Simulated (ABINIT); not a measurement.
# CaF2 (Fluorite): G0W0 with ABINIT, start to end, part 3 of 3

How does a plane-wave GW calculation on CaF2 (Fluorite) run from the first input to the gap?

ABINIT 10.8.3; PBE and many-body steps on it, plane waves. Known limits of the many-body steps: not at the basis limit; coarse k mesh.

So far. Step 4 (Empty states on the mesh, 4×4×4 mesh, 126 bands): On this mesh the gap is 7.332 eV. Step 5 (Screening, 4×4×4 mesh, 118 bands, screening to 163.3 eV): Local fields lower ε∞ by 8 %. On a Γ-centred mesh this coarse the value itself is usually too large, while a short band sum pulls it down.

### 6. Self-energy, 4×4×4 mesh, 118 bands, screening to 163.3 eV

The self-energy is evaluated for the states that the input lists, and the levels follow from it, in one-shot runs by the linearised quasiparticle equation.

This step: G0W0 on PBE, plane waves, norm-conserving pseudopotentials.

run.abi reads:

```
acell 3*1.0 Angstrom
rprim 
  -0.000000000000 2.731000000000 2.731000000000
  2.731000000000 0.000000000000 2.731000000000
  2.731000000000 2.731000000000 -0.000000000000
ntypat 2
znucl 20 9
natom 3
typat 1 2 2
xred 
  0.000000000000 0.000000000000 0.000000000000
  0.250000000000 0.250000000000 0.250000000000
  0.750000000000 0.750000000000 0.750000000000
pp_dirpath "pseudos"
pseudos "Ca.upf, F.upf"
ecut 36
ngkpt 4 4 4
nshiftk 1
shiftk 0 0 0
kptopt 1
chksymbreak 0
istwfk *1
occopt 1
irdwfk 1
optdriver 4
nband 118
gwcalctyp 0
ecutsigx 36
symsigma 1
nkptgw 2
kptgw 
  0.5000000000 0.5000000000 0.0000000000
  0.0000000000 0.0000000000 0.0000000000
bdgw 
  10 14
  10 15
ecuteps 6
irdscr 1
ppmodel 1
indata_prefix "in"
outdata_prefix "out"
tmpdata_prefix "tmp"
```

Command:

```bash
OMP_NUM_THREADS=1 mpirun -n 8 abinit run.abi > log
```

Numbers of over 12 decimals in the logs are rounded to 6 here.

What it wrote:

```text
.Version 10.8.3 of ABINIT. v10.8.2 released Aug 2026.

 Symmetries : space group Fm -3 m (#225); Bravais cF (face-center cubic)
[... echo of the input left out ...]
== DATASET  1 ==================================================================
-   mpi_nproc: 8, omp_nthreads: 1 (-1 if OMP is not activated)

--- !DatasetInfo
iteration_state: {dtset: 1, }
dimensions: {natom: 3, nkpt: 8, mband: 118, nsppol: 1, nspinor: 1, nspden: 1, mpw: 2874, }
cutoff_energies: {ecut:  36.0, pawecutdg:  -1.0, }
electrons: {nelect:   2.40000000E+01, charge:   0.00000000E+00, occopt:   1.00000000E+00, tsmear:   1.00000000E-02, }

 SIGMA: Calculation of the GW corrections

 Based on a program developped by R.W. Godby, V. Olevano, G. Onida, and L. Reining.
 Incorporated in ABINIT by V. Olevano, G.-M. Rignanese, and M. Torrent.
.Using double precision arithmetic ; gwpc =  8

[... cell and pseudopotentials left out ...]
--------------------------------------------------------------------------------

 ==== K-mesh for the wavefunctions ====
 Number of points in the irreducible wedge :     8
[... list of points left out ...]
 Together with 48 symmetry operations and time-reversal symmetry
 yields    64 points in the full Brillouin Zone.

 ==== Q-mesh for screening function ====
 Number of points in the irreducible wedge :     8
[... list of points left out ...]
 Together with 48 symmetry operations and time-reversal symmetry
 yields    64 points in the full Brillouin Zone.

 vcoul_init : cutoff-mode = AUXILIARY_FUNCTION
 q-points for optical limit:   1
     1)      0.000010    0.000020    0.000030
 setmesh: FFT mesh size selected  =    40x   40x   40
          total number of points  =        64000

 Number of electrons calculated from density =   24.0000; Expected =   24.0000
 average of density, n =  0.087301
 r_s =    1.3984
 omega_plasma =   28.5013 [eV]

 === KS Band Gaps ===
  >>>> For spin  1
   Minimum direct gap =   7.5850 [eV], located at k-point      :   0.0000  0.0000  0.0000
   Fundamental gap    =   7.3322 [eV], Top of valence bands at :   0.5000  0.5000  0.0000
                                       Bottom of conduction at :   0.0000  0.0000  0.0000
 SIGMA fundamental parameters:
 PLASMON POLE MODEL  1
 number of plane-waves for SigmaX                 2741
 number of plane-waves for SigmaC and W            181
 number of plane-waves for wavefunctions          2741
 number of bands                                   118
 number of independent spin polarizations            1
 number of spinorial components                      1
 number of k-points in IBZ                           8
 number of q-points in IBZ                           8
 number of symmetry operations                      48
 number of k-points in BZ                           64
 number of q-points in BZ                           64
 number of frequencies for dSigma/dE                 9
 frequency step for dSigma/dE [eV]                0.25
 number of omega for Sigma on real axis              0
 max omega for Sigma on real axis  [eV]           0.00
 zcut for avoiding poles [eV]                     0.10

 EPSILON^-1 parameters (SCR file):
 dimension of the eps^-1 matrix on file            181
 dimension of the eps^-1 matrix used               181
 number of plane-waves for wavefunctions          2741
 number of bands                                   118
 number of q-points in IBZ                           8
 number of frequencies                               2
 number of real frequencies                          1
 number of imag frequencies                          1

 matrix elements of self-energy operator (all in [eV])

 Perturbative Calculation

--- !SelfEnergy_ee
iteration_state: {dtset: 1, }
kpoint     : [   0.500,    0.500,    0.000, ]
spin       : 1
KS_gap     :    8.145
QP_gap     :   12.496
Delta_QP_KS:    4.351
data: !SigmaeeData |
     Band     E0 <VxcDFT>   SigX SigC(E0)      Z dSigC/dE  Sig(E)    E-E0       E
       10   0.851 -22.573 -30.056   4.964   0.816  -0.225 -24.629  -2.056  -1.205
       11   0.851 -22.573 -30.056   4.964   0.816  -0.225 -24.629  -2.056  -1.205
       12   1.210 -23.182 -30.691   5.053   0.816  -0.226 -25.186  -2.004  -0.794
       13   9.354 -13.312  -7.380  -3.257   0.878  -0.139 -10.964   2.347  11.702
       14  10.751 -15.901  -8.397  -3.850   0.873  -0.145 -12.710   3.192  13.942

--- !SelfEnergy_ee
iteration_state: {dtset: 1, }
kpoint     : [   0.000,    0.000,    0.000, ]
spin       : 1
KS_gap     :    7.585
QP_gap     :   10.590
Delta_QP_KS:    3.005
data: !SigmaeeData |
     Band     E0 <VxcDFT>   SigX SigC(E0)      Z dSigC/dE  Sig(E)    E-E0       E
       10   0.957 -22.744 -30.279   4.996   0.816  -0.225 -24.817  -2.073  -1.116
       11   0.957 -22.744 -30.279   4.996   0.816  -0.225 -24.817  -2.073  -1.116
       12   0.957 -22.744 -30.279   4.996   0.816  -0.225 -24.817  -2.073  -1.116
       13   8.542  -9.286  -5.096  -3.143   0.891  -0.122  -8.353   0.932   9.474
       14  10.399 -14.763  -7.258  -3.904   0.875  -0.142 -11.611   3.152  13.552
       15  10.399 -14.763  -7.258  -3.904   0.875  -0.142 -11.611   3.152  13.552

== END DATASET(S) ==============================================================
================================================================================

 -outvars: echo values of variables after computation  --------
           etotal      0.0000000000E+00
            nband         118
             nkpt           8
          spgroup         225
 [... the other variables as echoed above ...]

 Calculation completed.
```

It took 4.3 s on 8 MPI ranks of Intel Xeon 6975P-C (Granite Rapids), shared host; peak memory 1.2 GiB.

This step gave:

```yaml
g0w0_gap_on_the_points_computed: 10.27 eV
starting_gap_on_the_mesh: 7.332 eV
k_of_the_valence_top: 0.5, 0.5, 0
k_of_the_conduction_bottom: 0, 0, 0
z_at_the_valence_top: 0.816
z_at_the_conduction_bottom: 0.891
least_direct_g0w0_gap_on_the_computed_points: 10.59 eV
```

The gap on the mesh goes from 7.33 eV to 10.27 eV, a correction of +2.94 eV.

Limits: finite bands, cutoff and mesh; coarse k mesh. v1 is the top filled band, c1 the lowest empty one. Levels before and after the correction, in eV, zero at the valence-band top of each column:

|  | conduction bottom | valence top |
| --- | --- | --- |
| Kohn-Sham | 7.33 | 0.00 |
| G0W0 | 10.27 | 0.00 |

|  | level | energy (eV) |
| --- | --- | --- |
| Kohn-Sham | (0.5 0.5 0) v3-v2 | -0.358 |
| Kohn-Sham | (0.5 0.5 0) v1 | 0.000 |
| Kohn-Sham | (0.5 0.5 0) c1 | 8.145 |
| Kohn-Sham | (0.5 0.5 0) c2 | 9.541 |
| Kohn-Sham | Γ v3-v1 | -0.253 |
| Kohn-Sham | Γ c1 | 7.332 |
| Kohn-Sham | Γ c2-c3 | 9.190 |
| G0W0 | (0.5 0.5 0) v3-v2 | -0.411 |
| G0W0 | (0.5 0.5 0) v1 | 0.000 |
| G0W0 | (0.5 0.5 0) c1 | 12.496 |
| G0W0 | (0.5 0.5 0) c2 | 14.736 |
| G0W0 | Γ v3-v1 | -0.322 |
| G0W0 | Γ c1 | 10.268 |
| G0W0 | Γ c2-c3 | 14.346 |

### 7. Where the time went

Times are wall times on 8 MPI ranks of Intel Xeon 6975P-C (Granite Rapids), shared host, good to a factor of about two.

| step | time | share | memory (GiB) |
| --- | --- | --- | --- |
| ground state | 4.2 s | 11 % | 0.65 |
| bands along the symmetry lines | 5.7 s | 15 % | 0.62 |
| empty states on the mesh | 13 s | 34 % | 4.0 |
| screening | 11 s | 29 % | 1.4 |
| self-energy | 4.3 s | 11 % | 1.2 |

### 8. Summary of results

| Quantity | Value |
| --- | --- |
| PBE gap | 7.33 eV, indirect |
| G0W0 gap on the mesh | 10.27 eV |
| GW settings | 4×4×4 mesh, 118 bands, screening to 163.3 eV, Godby-Needs plasmon pole |
| known limits | not at the basis limit; coarse k mesh |

**Reading.** G0W0 moves the gap on the mesh from 7.33 eV to 10.27 eV (+2.94 eV), with Z of 0.82 and 0.89 at the edges. Local fields lower the RPA ε∞ on this mesh from 2.36 to 2.18; a Γ-centred mesh this coarse tends to raise both, most where the direct gap is narrow, while a short band sum lowers them. Only 2 of the mesh's irreducible points were corrected, so a valley elsewhere could overtake. Bands and cutoff are finite, so the gap is not at the basis limit. The miss can reach some tenths of an eV and take either sign; the mesh is an error of its own. In the G0W0 run levels were corrected at 2 k points alone, so a gap called «on the mesh» is the least over those, and an edge elsewhere would be missed. The 4×4×4 mesh is coarse for this cell, which bears on the long-range parts of exchange and screening.

[Paths, hosts, dates, memory and timing lines, banners, echoed tables and standing remarks are left out of the program output.]

[Logs are printed without paths, hosts, clocks, repeated set-up lines and the standing remarks that a program may print on its own settings, such as how far it seeks lower states.]

[Runs of the session that timed out or met a known fault of the program may be left out.]

[Hosts, paths, dates, database ids (printed as entryN), source tags and the programs' standing remarks are cut or masked in the printed files.]

[G0W0 gaps are taken among the corrected bands and points alone; a level outside them can change the order at an edge.]

[Where the unnamed code stands beside ABINIT at settings called matched, ABINIT's density can come from a denser mesh and the files from another edition; pairs whose starting gaps differed by over 0.03 eV were left out, so agreement reads better than it is.]
